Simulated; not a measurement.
```
! title: Quasiparticle gap of SiO2 (I2_12_12_1)
! method: DFT, LDA, plane waves, PAW (and 1 further level or step)
! program: unnamed code
! settings of one run: cutoff 420 eV, 8×8×8 k-mesh, smearing width 0.02 eV, default PAW, PAW set soft 2
! cost: 2 runs, 5.2 min in all on 1 × NVIDIA GB200 with 16 threads of Arm Neoverse V2, shared host (the runs of this entry)
! notes: Geometry: measured cell, ions relaxed with LDA.
! LDA gap over mesh and path: 5.383 eV, from k = (0.000, 0.000, 0.450) to k = Γ
! G0W0@LDA gap over all 46 irreducible mesh points: 8.480 eV, from k = (0.000, 0.000, -0.500) to k = Γ
! GW settings: 6×6×6 mesh, 476 empty bands, screening to 130 eV, hard PAW files
! known limits: finite bands, screening cutoff and k mesh; no spin-orbit coupling in G0W0
CELL_PARAMETERS angstrom
-2.05770 2.21005 7.78620
2.05770 -2.21005 7.78620
2.05770 2.21005 -7.78620
ATOMIC_POSITIONS crystal
Si 0.56079 0.81079 0.75000
Si 0.93921 0.68921 0.25000
Si 0.81276 0.06276 0.75000
Si 0.68724 0.43724 0.25000
O 0.70040 0.36796 0.81149
O 0.05647 0.88891 0.68851
O 0.79960 0.61109 0.66757
O 0.44353 0.13204 0.83243
O 0.25000 0.57942 0.32942
O 0.75000 0.92058 0.17058
O 0.56306 0.75000 0.31306
O 0.93694 0.25000 0.18694
```

[Paths, hosts, dates, memory and timing lines, banners, echoed tables and standing remarks are left out of the program output.]

[Logs are printed without paths, hosts, clocks, repeated set-up lines and the standing remarks that a program may print on its own settings, such as how far it seeks lower states.]

[Runs of the session that timed out or met a known fault of the program may be left out.]

[Cells called generated may have been cut or substituted from an entry of the Crystallography Open Database or the Materials Project.]

[Hosts, paths, dates, database ids (printed as entryN), source tags and the programs' standing remarks are cut or masked in the printed files.]
